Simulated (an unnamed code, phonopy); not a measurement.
**Quasi-harmonic thermodynamics of Be2C (Fm-3m)**

Aim: the lattice, expansion, heat capacity and bulk modulus of Be2C as it warms.

Experimental results on record:
- heat capacity C_P per formula unit 43.3 J/mol/K near room temperature (given in “High-Throughput Prediction of Finite-Temperature Properties using the Quasi-Harmonic Approximation”, 2016, arXiv:1603.06924)

Calculated with the unnamed code; DFT LDA, scalar-relativistic, plane waves, PAW.

Most raw output is cut from this account.

The database entry behind the starting cell differs from later determinations by our own check (0.1 to 0.3 % short, probably kX units), so it need not match the best structure at ambient conditions.

**1. The starting structure**

The structure is cubic, space group Fm-3m (No. 225). Conventional cell: a = 4.330 Å, b = 4.330 Å, c = 4.330 Å, α = 90.00°, β = 90.00°, γ = 90.00°. Be has 4 C at 1.87 Å nearest. Nearest to C lie 8 Be at 1.87 Å. Farther neighbours are not listed.

Coordinates:

```cif
data_structure
_symmetry_space_group_name_H-M 'P 1'
_symmetry_Int_Tables_number 1
_cell_length_a 3.0618
_cell_length_b 3.0618
_cell_length_c 3.0618
_cell_angle_alpha 60.000
_cell_angle_beta 60.000
_cell_angle_gamma 60.000
_cell_volume 20.30
loop_
_atom_site_label
_atom_site_type_symbol
_atom_site_fract_x
_atom_site_fract_y
_atom_site_fract_z
_atom_site_occupancy
Be1 Be 0.25000 0.25000 0.25000 1
Be2 Be 0.75000 0.75000 0.75000 1
C3 C 0.00000 0.00000 0.00000 1
```

**2. Probe on a coarse mesh**

Before spending time, one coarse run tells the gap and the pressure of the starting cell.

input.yaml

```yaml
crystal:
  lattice:
    - [0.0, 2.165, 2.165]
    - [2.165, 0.0, 2.165]
    - [2.165, 2.165, 0.0]
  atoms:
    - { symbol: Be, position: [0.25, 0.25, 0.25] }
    - { symbol: Be, position: [0.75, 0.75, 0.75] }
    - { symbol: C, position: [0.0, 0.0, 0.0] }
kpoints:
  mp_grid: { grid: [8, 8, 8] }
hamiltonian:
  xc: lda
scf:
  occupations: { method: gaussian, width: 0.1 }
output:
  forces: true
  stress: true
  eigenvalues: true
```

Started as:

```bash
> dft run input.yaml --threads 4 --pin off --max-ram 16384MiB --backend cpu --events-out ev --progress --plain --runs-dir out
```

Wall time 0.27 s (4 threads of Arm Neoverse V1, shared host); peak memory 0.24 GiB.

Numbers from this step:

* pressure: -8.665 GPa
* gap on the k-mesh: 1.185 eV
* volume per atom: 6.765 Å³

The start is under -8.7 GPa at this level and looks like an insulator or semiconductor on this mesh.

**3. A loose first relaxation**

The start is far from rest, so a relaxation with loose thresholds first brings it near the minimum.

input.yaml, as its differences from that of step 2:

```diff
@@ -19 +19,6 @@
   eigenvalues: true
+relax:
+  adjacent_minimum: "off"
+  f_tol: 0.05
+  max_steps: 80
+  cell: { stress_tol: 0.5 }
```

Elapsed: 0.89 s, on 4 threads; peak memory 0.26 GiB.

Relaxation path:

| step | energy less that of the first step (eV) | largest force component (eV/Å) | pressure (GPa) | volume (Å³) |
| --- | --- | --- | --- | --- |
| 1 | 0.0000 | 0.0000 | -8.66 | 20.30 |
| 2 | -0.0175 | 0.0000 | -4.85 | 19.90 |
| 3 | -0.0255 | 0.0000 | 0.27 | 19.43 |
| 4* | -0.0239 | 0.0000 | 0.16 | 19.43 |

Relaxation steps marked * repeat the geometry before them on a plane-wave basis chosen anew for their cell, so energy and pressure can jump there.

The run keeps the 48 symmetry operations that it works with, so distortions that break them were not tested.

| conventional cell, symmetrised | before | after | change |
| --- | --- | --- | --- |
| a (Å) | 4.330 | 4.267 | -1.4 % |
| b (Å) | 4.330 | 4.267 | -1.4 % |
| c (Å) | 4.330 | 4.267 | -1.4 % |
| volume (Å³/atom) | 6.77 | 6.48 | -4.3 % |

Final coordinates:

```xyz
3
Lattice="0.0000 2.1337 2.1337 2.1337 0.0000 2.1337 2.1337 2.1337 0.0000" Properties=species:S:1:pos:R:3 pbc="T T T"
Be    1.0668    1.0668    1.0668
Be    3.2005    3.2005    3.2005
C     0.0000    0.0000    0.0000
```

Numbers from this step:

* pressure: 0.1581 GPa
* gap on the k-mesh: 1.205 eV
* volume per atom: 6.476 Å³

The relaxation ends with a pressure of 0.16 GPa.

**4. Relaxation**

Phonons are second derivatives about a minimum, so cell and atoms are relaxed first, inside the symmetry of the start.

input.yaml

```yaml
crystal:
  lattice:
    - [0.0, 2.1336506945, 2.1336506945]
    - [2.1336506945, 0.0, 2.1336506945]
    - [2.1336506945, 2.1336506945, 0.0]
  atoms:
    - { symbol: Be, position: [0.25, 0.25, 0.25] }
    - { symbol: Be, position: [0.75, 0.75, 0.75] }
    - { symbol: C, position: [0.0, 0.0, 0.0] }
kpoints:
  mp_grid: { grid: [12, 12, 12] }
hamiltonian:
  xc: lda
scf:
  occupations: { method: gaussian, width: 0.02 }
output:
  forces: true
  stress: true
  eigenvalues: true
  write_density: true
  write_potential: true
  elf: true
  volumetric_format: npy
relax:
  adjacent_minimum: "off"
  f_tol: 0.005
  max_steps: 80
  cell: { stress_tol: 0.05 }
```

Wall time 1.4 s (4 threads); peak memory 0.29 GiB.

Little changed from the start: no atom moved by 0.005 Å and no cell edge by 0.1 %.

This step gave:

| Quantity | Value |
| --- | --- |
| pressure | 0.004492 GPa |
| volume per atom | 6.480 Å³ |

Electrostatic potential energy in the ac plane of a cell with a along [110], b along [-110] and c along [001] of the cube at fractional y = 0.000, with atoms of Be and C within 0.2 Å of it. With pseudopotentials it is smooth inside the atoms' cores, unlike the true potential.

Ten even steps from '0' (-48 eV) to '9' (11 eV), each cell a mean:
```
04888883017888861
68854688678744787
99731379998511589
99742489999622699
99976799999866899
99999999999999999
99988899999988999
99854589999744799
99731379998511589
89742489888622688
26876786248866884
02899982006999960
```
Columns run along a (6.0 Å; values clipped at the 3rd and 97th percentile), rows up along c (4.3 Å), edges of the conventional cell, whose origin can differ from the input's. Atoms in or near the plane, at fractional coordinates: Be at (0.25, 0.25), Be at (0.75, 0.25), Be at (0.25, 0.75), Be at (0.75, 0.75), C at (0.00, 0.00), C at (0.50, 0.00).

Valence density in the ac plane of a cell with a along [110], b along [-110] and c along [001] of the cube at fractional y = 0.000, with atoms of Be and C within 0.2 Å of it. It is the smooth field of the valence electrons, not physical close to the nuclei.

Ten even steps from '0' (0.1 e/Å³) to '9' (1.8 e/Å³), each cell a mean:
```
97311137985211258
54210124553211235
22100012221100112
00000000000000000
00001000000011000
00011000000011000
00011000000011000
00000000000000000
11100011111000011
33210123332100123
76311136874211247
98411148996211269
```
Columns run along a (6.0 Å), rows up along c (4.3 Å), edges of the conventional cell, whose origin can differ from the input's. Atoms in or near the plane, at fractional coordinates: Be at (0.25, 0.25), Be at (0.75, 0.25), Be at (0.25, 0.75), Be at (0.75, 0.75), C at (0.00, 0.00), C at (0.50, 0.00).

ELF in the ac plane of a cell with a along [110], b along [-110] and c along [001] of the cube at fractional y = 0.000, with atoms of Be and C within 0.2 Å of it. It is the smooth field of the valence electrons, not physical close to the nuclei.

Values, 7 rows by 16 columns, each cell a mean:
```
0.49 0.73 0.77 0.45 0.31 0.65 0.78 0.58 0.49 0.73 0.77 0.45 0.31 0.65 0.78 0.58
0.64 0.61 0.40 0.07 0.02 0.24 0.55 0.63 0.64 0.61 0.40 0.07 0.02 0.24 0.55 0.63
0.16 0.16 0.16 0.15 0.15 0.16 0.17 0.17 0.16 0.16 0.16 0.15 0.15 0.16 0.17 0.17
0.05 0.09 0.21 0.33 0.35 0.26 0.14 0.06 0.05 0.09 0.21 0.33 0.35 0.26 0.14 0.06
0.28 0.25 0.17 0.08 0.07 0.11 0.22 0.27 0.28 0.25 0.17 0.08 0.07 0.11 0.22 0.27
0.71 0.71 0.54 0.15 0.06 0.35 0.68 0.72 0.71 0.71 0.54 0.15 0.06 0.35 0.68 0.72
0.31 0.66 0.77 0.51 0.39 0.69 0.77 0.46 0.31 0.66 0.77 0.51 0.39 0.69 0.77 0.46
```
Columns run along a (6.0 Å), rows up along c (4.3 Å), edges of the conventional cell, whose origin can differ from the input's. Atoms in or near the plane, at fractional coordinates: Be at (0.25, 0.25), Be at (0.75, 0.25), Be at (0.25, 0.75), Be at (0.75, 0.75), C at (0.00, 0.00), C at (0.50, 0.00).

**5. Tight relaxation**

The relaxation is repeated with tighter thresholds on force and stress, since phonons are sensitive to what is left; a change of mesh or smearing in the input moves the cell too.

input.yaml

```yaml
crystal:
  lattice:
    - [0.0, 2.1341359493, 2.1341359493]
    - [2.1341359493, 0.0, 2.1341359493]
    - [2.1341359493, 2.1341359493, 0.0]
  atoms:
    - { symbol: Be, position: [0.25, 0.25, 0.25] }
    - { symbol: Be, position: [0.75, 0.75, 0.75] }
    - { symbol: C, position: [0.0, 0.0, 0.0] }
kpoints:
  mp_grid: { grid: [12, 12, 12] }
hamiltonian:
  xc: lda
scf:
  occupations: { method: fixed }
output:
  forces: true
  stress: true
  eigenvalues: true
relax:
  adjacent_minimum: "off"
  f_tol: 0.001
  max_steps: 60
  cell: { stress_tol: 0.01 }
```

It took 0.77 s on 4 threads; peak memory 0.27 GiB; 2.4 s of CPU time.

Little changed from the start: no atom moved by 0.005 Å and no cell edge by 0.1 %.

This step gave:

* pressure: 0.004466 GPa

The residual pressure is 0.0045 GPa, small enough for phonons.

**6. A new level, relaxed again**

The functional, the potentials or the cutoff change, so the crystal is relaxed again at the new setting.

input.yaml, as its differences from that of step 5:

```diff
@@ -19,2 +19,4 @@
   eigenvalues: true
+basis:
+  ecutwfc: 550.0
 relax:
```

A higher cutoff as a rule lowers the total energy; the question is whether the property still moves.

Wall time 0.83 s (4 threads); peak memory 0.29 GiB.

Little changed from the start: no atom moved by 0.005 Å and no cell edge by 0.1 %.

Numbers from this step:

```yaml
pressure: -0.003702 GPa
gap_on_the_k_mesh: 1.207 eV
```

The residual pressure is -0.0037 GPa, small enough for phonons.

**7. The quasi-harmonic study**

The study relaxes the crystal at several strains, solves the phonons on some of them and minimises the free energy at each temperature (static energy, vibrations, the electrons in a metal, and PV under a set pressure); the q-mesh sets how far the force constants reach.

input.yaml, the sections that differ from step 6:

```yaml
output:
  eigenvalues: true
phonons:
  method: dfpt
  qmesh: [4, 4, 4]
  temperatures: { t_max: 1200.0, t_step: 50 }
  thermal_expansion: {}
# crystal, kpoints, hamiltonian, scf, basis: as in step 6
# relax: removed
```

It took 6.3 min on 4 threads; peak memory 1.2 GiB; 24 min of CPU time.

Numbers from this step:

```
pressure                                         : -0.003675 GPa
volume expansion coefficient at 298 K            : 19.74 1e-6/K
C_P at 298 K                                     : 12.63 J/mol-atom/K
entropy at 298 K                                 : 6.279 J/mol-atom/K
isothermal bulk modulus at 298 K                 : 206.5 GPa
Grüneisen parameter at 298 K                     : 1.294
volume at 298 K                                  : 6.604 Å³/atom
principal linear expansion coefficients at 298 K : 6.581, 6.581, 6.581 1e-6/K
```

Strained cells of the study; zero-point energy where phonons were solved; the pressures are stresses at a fixed cutoff and can carry an offset from the finite basis. Expansion cells, by row:

| cell | \|a\| (Å) | \|b\| (Å) | \|c\| (Å) | V (Å³/atom) | E - E_lowest (meV/atom) | pressure, compression positive (GPa) | gap (eV) | zero-point energy (meV/atom) |
| --- | --- | --- | --- | --- | --- | --- | --- | --- |
| 1 | 3.018 | 3.018 | 3.018 | 6.48 | 0 | -0.018 | 1.207 | - |
| 2 | 3.042 | 3.042 | 3.042 | 6.637 | 2.481 | -4.991 | 1.195 | - |
| 3 | 2.994 | 2.994 | 2.994 | 6.327 | 2.533 | 5.388 | 1.219 | - |
| 4 | 3.018 | 3.018 | 3.018 | 6.481 | 0 | -0.044 | 1.207 | 118.9 |
| 5 | 3.033 | 3.033 | 3.033 | 6.579 | 0.993 | -3.205 | 1.199 | 116.7 |
| 6 | 3.052 | 3.052 | 3.052 | 6.704 | 4.977 | -6.959 | 1.189 | 114 |
| 7 | 3.07 | 3.07 | 3.07 | 6.818 | 11.07 | -10.11 | 1.181 | 111.5 |
| 8 | 3.087 | 3.087 | 3.087 | 6.934 | 19.5 | -13.08 | 1.172 | 109.1 |
| 9 | 2.988 | 2.988 | 2.988 | 6.29 | 3.949 | 6.791 | 1.222 | - |
| 10 | 3.003 | 3.003 | 3.003 | 6.385 | 0.971 | 3.285 | 1.214 | - |
| 11 | 3.112 | 3.112 | 3.112 | 7.102 | 35.25 | -16.96 | 1.159 | - |

Quasi-harmonic; a, b, c are the run's own cell vectors. Expansion, by row:

| T (K) | a (Å) | b (Å) | c (Å) | alpha (deg) | beta (deg) | gamma (deg) | cell volume (Å³/cell) | alpha_a (1e-6/K) | alpha_b (1e-6/K) | alpha_c (1e-6/K) | alpha_V (1e-6/K) | C_P (J/mol-atom/K) | C_V (J/mol-atom/K) | S (J/mol-atom/K) | B_T (GPa) | B_S (GPa) | Grueneisen | extrapolation | fit error (1e-6/K) |
| --- | --- | --- | --- | --- | --- | --- | --- | --- | --- | --- | --- | --- | --- | --- | --- | --- | --- | --- | --- |
| 0 | 3.035 | 3.035 | 3.035 | 60 | 60 | 60 | 19.77 | 0 | 0 | 0 | 0 | 0 | 0 | 0 | 209.3 | 209.3 | - | 0 | 0 |
| 50 | 3.035 | 3.035 | 3.035 | 60 | 60 | 60 | 19.77 | 0.03 | 0.03 | 0.03 | 0.09 | 0.067 | 0.067 | 0.02 | 209.3 | 209.3 | 1.147 | 0 | 0 |
| 100 | 3.035 | 3.035 | 3.035 | 60 | 60 | 60 | 19.77 | 0.47 | 0.47 | 0.47 | 1.42 | 0.933 | 0.933 | 0.249 | 209.3 | 209.3 | 1.265 | 0 | 0 |
| 150 | 3.035 | 3.035 | 3.035 | 60 | 60 | 60 | 19.77 | 1.75 | 1.75 | 1.75 | 5.24 | 3.366 | 3.362 | 1.04 | 209 | 209.2 | 1.294 | 0 | 0 |
| 200 | 3.036 | 3.036 | 3.036 | 60 | 60 | 60 | 19.78 | 3.47 | 3.47 | 3.47 | 10.41 | 6.658 | 6.64 | 2.451 | 208.4 | 209 | 1.297 | 0 | 0 |
| 250 | 3.036 | 3.036 | 3.036 | 60 | 60 | 60 | 19.8 | 5.17 | 5.17 | 5.17 | 15.5 | 9.915 | 9.865 | 4.293 | 207.5 | 208.6 | 1.296 | 0 | 0 |
| 298.1 | 3.037 | 3.037 | 3.037 | 60 | 60 | 60 | 19.81 | 6.58 | 6.58 | 6.58 | 19.74 | 12.63 | 12.54 | 6.279 | 206.5 | 208.1 | 1.294 | 0 | 0 |
| 300 | 3.037 | 3.037 | 3.037 | 60 | 60 | 60 | 19.81 | 6.63 | 6.63 | 6.63 | 19.89 | 12.72 | 12.63 | 6.357 | 206.5 | 208.1 | 1.294 | 0 | 0 |
| 350 | 3.038 | 3.038 | 3.038 | 60 | 60 | 60 | 19.83 | 7.83 | 7.83 | 7.83 | 23.49 | 15.02 | 14.86 | 8.497 | 205.3 | 207.5 | 1.292 | 0 | 0 |
| 400 | 3.04 | 3.04 | 3.04 | 60 | 60 | 60 | 19.86 | 8.8 | 8.8 | 8.8 | 26.4 | 16.85 | 16.62 | 10.63 | 204 | 206.8 | 1.292 | 0 | 0.01 |
| 450 | 3.041 | 3.041 | 3.041 | 60 | 60 | 60 | 19.89 | 9.58 | 9.58 | 9.58 | 28.75 | 18.31 | 18.01 | 12.7 | 202.7 | 206.1 | 1.292 | 0 | 0.01 |
| 500 | 3.043 | 3.043 | 3.043 | 60 | 60 | 60 | 19.92 | 10.23 | 10.23 | 10.23 | 30.69 | 19.49 | 19.11 | 14.69 | 201.3 | 205.3 | 1.293 | 0 | 0.01 |
| 550 | 3.044 | 3.044 | 3.044 | 60 | 60 | 60 | 19.95 | 10.77 | 10.77 | 10.77 | 32.3 | 20.44 | 19.98 | 16.59 | 199.9 | 204.5 | 1.294 | 0 | 0.01 |
| 600 | 3.046 | 3.046 | 3.046 | 60 | 60 | 60 | 19.98 | 11.22 | 11.22 | 11.22 | 33.66 | 21.23 | 20.69 | 18.41 | 198.5 | 203.7 | 1.295 | 0 | 0.01 |
| 650 | 3.048 | 3.048 | 3.048 | 60 | 60 | 60 | 20.01 | 11.61 | 11.61 | 11.61 | 34.84 | 21.89 | 21.26 | 20.13 | 197 | 202.8 | 1.297 | 0 | 0.01 |
| 700 | 3.049 | 3.049 | 3.049 | 60 | 60 | 60 | 20.05 | 11.96 | 11.96 | 11.96 | 35.87 | 22.44 | 21.73 | 21.78 | 195.5 | 201.9 | 1.299 | 0 | 0.01 |
| 750 | 3.051 | 3.051 | 3.051 | 60 | 60 | 60 | 20.09 | 12.27 | 12.27 | 12.27 | 36.8 | 22.92 | 22.12 | 23.34 | 194 | 201 | 1.301 | 0 | 0.01 |
| 800 | 3.053 | 3.053 | 3.053 | 60 | 60 | 60 | 20.12 | 12.54 | 12.54 | 12.54 | 37.63 | 23.33 | 22.45 | 24.84 | 192.5 | 200 | 1.303 | 0 | 0.01 |
| 850 | 3.055 | 3.055 | 3.055 | 60 | 60 | 60 | 20.16 | 12.8 | 12.8 | 12.8 | 38.41 | 23.69 | 22.73 | 26.26 | 190.9 | 199.1 | 1.306 | 0 | 0.01 |
| 900 | 3.057 | 3.057 | 3.057 | 60 | 60 | 60 | 20.2 | 13.04 | 13.04 | 13.04 | 39.13 | 24.02 | 22.96 | 27.62 | 189.4 | 198.1 | 1.309 | 0 | 0.01 |
| 950 | 3.059 | 3.059 | 3.059 | 60 | 60 | 60 | 20.24 | 13.27 | 13.27 | 13.27 | 39.81 | 24.31 | 23.16 | 28.93 | 187.8 | 197.1 | 1.311 | 0 | 0.01 |
| 1000 | 3.061 | 3.061 | 3.061 | 60 | 60 | 60 | 20.28 | 13.48 | 13.48 | 13.48 | 40.45 | 24.58 | 23.34 | 30.18 | 186.2 | 196.1 | 1.314 | 0 | 0.01 |
| 1050 | 3.063 | 3.063 | 3.063 | 60 | 60 | 60 | 20.32 | 13.69 | 13.69 | 13.69 | 41.08 | 24.82 | 23.49 | 31.39 | 184.6 | 195.1 | 1.317 | 0 | 0.01 |
| 1100 | 3.065 | 3.065 | 3.065 | 60 | 60 | 60 | 20.37 | 13.9 | 13.9 | 13.9 | 41.69 | 25.05 | 23.62 | 32.55 | 183 | 194.1 | 1.321 | 0 | 0.01 |
| 1150 | 3.067 | 3.067 | 3.067 | 60 | 60 | 60 | 20.41 | 14.09 | 14.09 | 14.09 | 42.28 | 25.26 | 23.73 | 33.67 | 181.4 | 193.1 | 1.324 | 0 | 0.01 |
| 1200 | 3.07 | 3.07 | 3.07 | 60 | 60 | 60 | 20.45 | 14.29 | 14.29 | 14.29 | 42.87 | 25.46 | 23.84 | 34.75 | 179.7 | 192 | 1.327 | 0 | 0.02 |

Table of expansion coefficient by temperature; values in 1e-6/K:

| temperature (K) | volume | principal 1 |
| --- | --- | --- |
| 0 | 0 | 0 |
| 50 | 0.09 | 0.03 |
| 100 | 1.42 | 0.47 |
| 150 | 5.24 | 1.75 |
| 200 | 10.4 | 3.47 |
| 250 | 15.5 | 5.17 |
| 298 | 19.7 | 6.58 |
| 300 | 19.9 | 6.63 |
| 350 | 23.5 | 7.83 |
| 400 | 26.4 | 8.8 |
| 450 | 28.8 | 9.58 |
| 500 | 30.7 | 10.2 |
| 550 | 32.3 | 10.8 |
| 600 | 33.7 | 11.2 |
| 650 | 34.8 | 11.6 |
| 700 | 35.9 | 12.0 |
| 750 | 36.8 | 12.3 |
| 800 | 37.6 | 12.5 |
| 850 | 38.4 | 12.8 |
| 900 | 39.1 | 13.0 |
| 950 | 39.8 | 13.3 |
| 1000 | 40.5 | 13.5 |
| 1050 | 41.1 | 13.7 |
| 1100 | 41.7 | 13.9 |
| 1150 | 42.3 | 14.1 |
| 1200 | 42.9 | 14.3 |

At 298 K the volume expansion is 19.7 × 10⁻⁶/K and B_T is 207 GPa.

**8. Free-energy fit**

This step: DFT LDA, scalar-relativistic, plane waves, PAW (phonopy 4.10.0).

Numbers from this step:

```yaml
volume_expansion_coefficient_at_300_k: 19.76 1e-6/K
isothermal_bulk_modulus_at_300_k: 206.5 GPa
c_p_at_300_k: 12.67 J/mol-atom/K
grueneisen_parameter_at_300_k: 1.285
```

The energy (each curve on its own zero) by volume; values in meV/atom:

| volume (Å³/atom) | static | F at 0 K | F at 300 K | F at 1200 K |
| --- | --- | --- | --- | --- |
| 6.481 | 0 | 4.88 | 5.5 | 14.0 |
| 6.579 | 0.99 | 3.67 | 4.04 | 8.82 |
| 6.704 | 4.98 | 4.9 | 4.92 | 4.94 |
| 6.818 | 11.1 | 8.55 | 8.23 | 3.85 |
| 6.934 | 19.5 | 14.5 | 13.8 | 4.95 |

Phonopy-qha, vinet fit of F(V) at each temperature. Qha vinet, by row:

| T (K) | fitted volume (Å³/atom) | alpha_V (1e-6/K) | B_T (GPa) | C_P (J/mol-atom/K) | Grueneisen |
| --- | --- | --- | --- | --- | --- |
| 100 | 6.59 | 1.85 | 209.3 | 0.977 | 1.652 |
| 150 | 6.591 | 5.47 | 209 | 3.333 | 1.349 |
| 200 | 6.594 | 10.39 | 208.4 | 6.581 | 1.295 |
| 250 | 6.598 | 15.38 | 207.6 | 9.839 | 1.286 |
| 300 | 6.604 | 19.76 | 206.5 | 12.67 | 1.285 |
| 350 | 6.611 | 23.37 | 205.3 | 14.98 | 1.286 |
| 400 | 6.62 | 26.3 | 204.1 | 16.83 | 1.287 |
| 450 | 6.629 | 28.68 | 202.7 | 18.3 | 1.289 |
| 500 | 6.639 | 30.63 | 201.4 | 19.48 | 1.29 |
| 550 | 6.649 | 32.25 | 199.9 | 20.44 | 1.292 |
| 600 | 6.66 | 33.63 | 198.5 | 21.23 | 1.294 |
| 650 | 6.671 | 34.81 | 197 | 21.89 | 1.296 |
| 700 | 6.683 | 35.85 | 195.5 | 22.45 | 1.298 |
| 750 | 6.696 | 36.78 | 194 | 22.92 | 1.301 |
| 800 | 6.708 | 37.62 | 192.5 | 23.34 | 1.303 |
| 850 | 6.721 | 38.4 | 190.9 | 23.7 | 1.306 |
| 900 | 6.734 | 39.12 | 189.4 | 24.02 | 1.309 |
| 950 | 6.747 | 39.8 | 187.8 | 24.32 | 1.311 |
| 1000 | 6.761 | 40.45 | 186.2 | 24.58 | 1.314 |
| 1050 | 6.774 | 41.08 | 184.6 | 24.83 | 1.317 |
| 1100 | 6.788 | 41.69 | 183 | 25.05 | 1.321 |
| 1150 | 6.803 | 42.28 | 181.4 | 25.27 | 1.324 |

Table of volume expansion coefficient by temperature; values in 1e-6/K:

| temperature (K) | phonopy-qha, Vinet | unnamed code's own study |
| --- | --- | --- |
| 100 | 1.85 | 1.42 |
| 150 | 5.47 | 5.24 |
| 200 | 10.4 | 10.4 |
| 250 | 15.4 | 15.5 |
| 300 | 19.8 | 19.9 |
| 350 | 23.4 | 23.5 |
| 400 | 26.3 | 26.4 |
| 450 | 28.7 | 28.8 |
| 500 | 30.6 | 30.7 |
| 550 | 32.2 | 32.3 |
| 600 | 33.6 | 33.7 |
| 650 | 34.8 | 34.8 |
| 700 | 35.9 | 35.9 |
| 750 | 36.8 | 36.8 |
| 800 | 37.6 | 37.6 |
| 850 | 38.4 | 38.4 |
| 900 | 39.1 | 39.1 |
| 950 | 39.8 | 39.8 |
| 1000 | 40.5 | 40.5 |
| 1050 | 41.1 | 41.1 |
| 1100 | 41.7 | 41.7 |
| 1150 | 42.3 | 42.3 |

The fit gives a volume expansion of 19.8 × 10⁻⁶/K at 300 K, against 19.7 at 298 K from the study itself, whose static fit uses more cells.

**9. Summary of results**

```
settings of these figures                        : LDA, 550 eV, k 12×12×12, q 4×4×4
volume expansion coefficient at 298 K            : 19.74 1e-6/K
C_P at 298 K                                     : 12.63 J/mol-atom/K
entropy at 298 K                                 : 6.279 J/mol-atom/K
isothermal bulk modulus at 298 K                 : 206.5 GPa
Grüneisen parameter at 298 K                     : 1.294
volume at 298 K                                  : 6.604 Å³/atom
principal linear expansion coefficients at 298 K : 6.581, 6.581, 6.581 1e-6/K
```

Near room temperature Be2C expands by 19.7 × 10⁻⁶/K in volume by LDA, with C_P = 12.6 J/(mol K) per mole of atoms and B_T = 207 GPa. C_P at room temperature is 51 % of the classical 3R an atom, so the stiffest modes are still partly frozen out. A measured heat capacity per formula unit near room temperature is 43.3 J/mol/K (arXiv:1603.06924); the calculated 37.9 J/mol/K differs by -12 %. The interpolation has no quadrupole term, so branches near the zone centre are less sure, since this crystal has sites that are not centres of inversion. The PAW files were made for PBE and are used here under another functional, for which the program regenerates the frozen cores.

[Logs are printed without paths, hosts, clocks, repeated set-up lines and the standing remarks that a program may print on its own settings, such as how far it seeks lower states.]

[Hosts, paths, dates, database ids (printed as entryN), source tags and the programs' standing remarks are cut or masked in the printed files.]

[A step with changed settings may run another functional than the one named; its input shows which.]
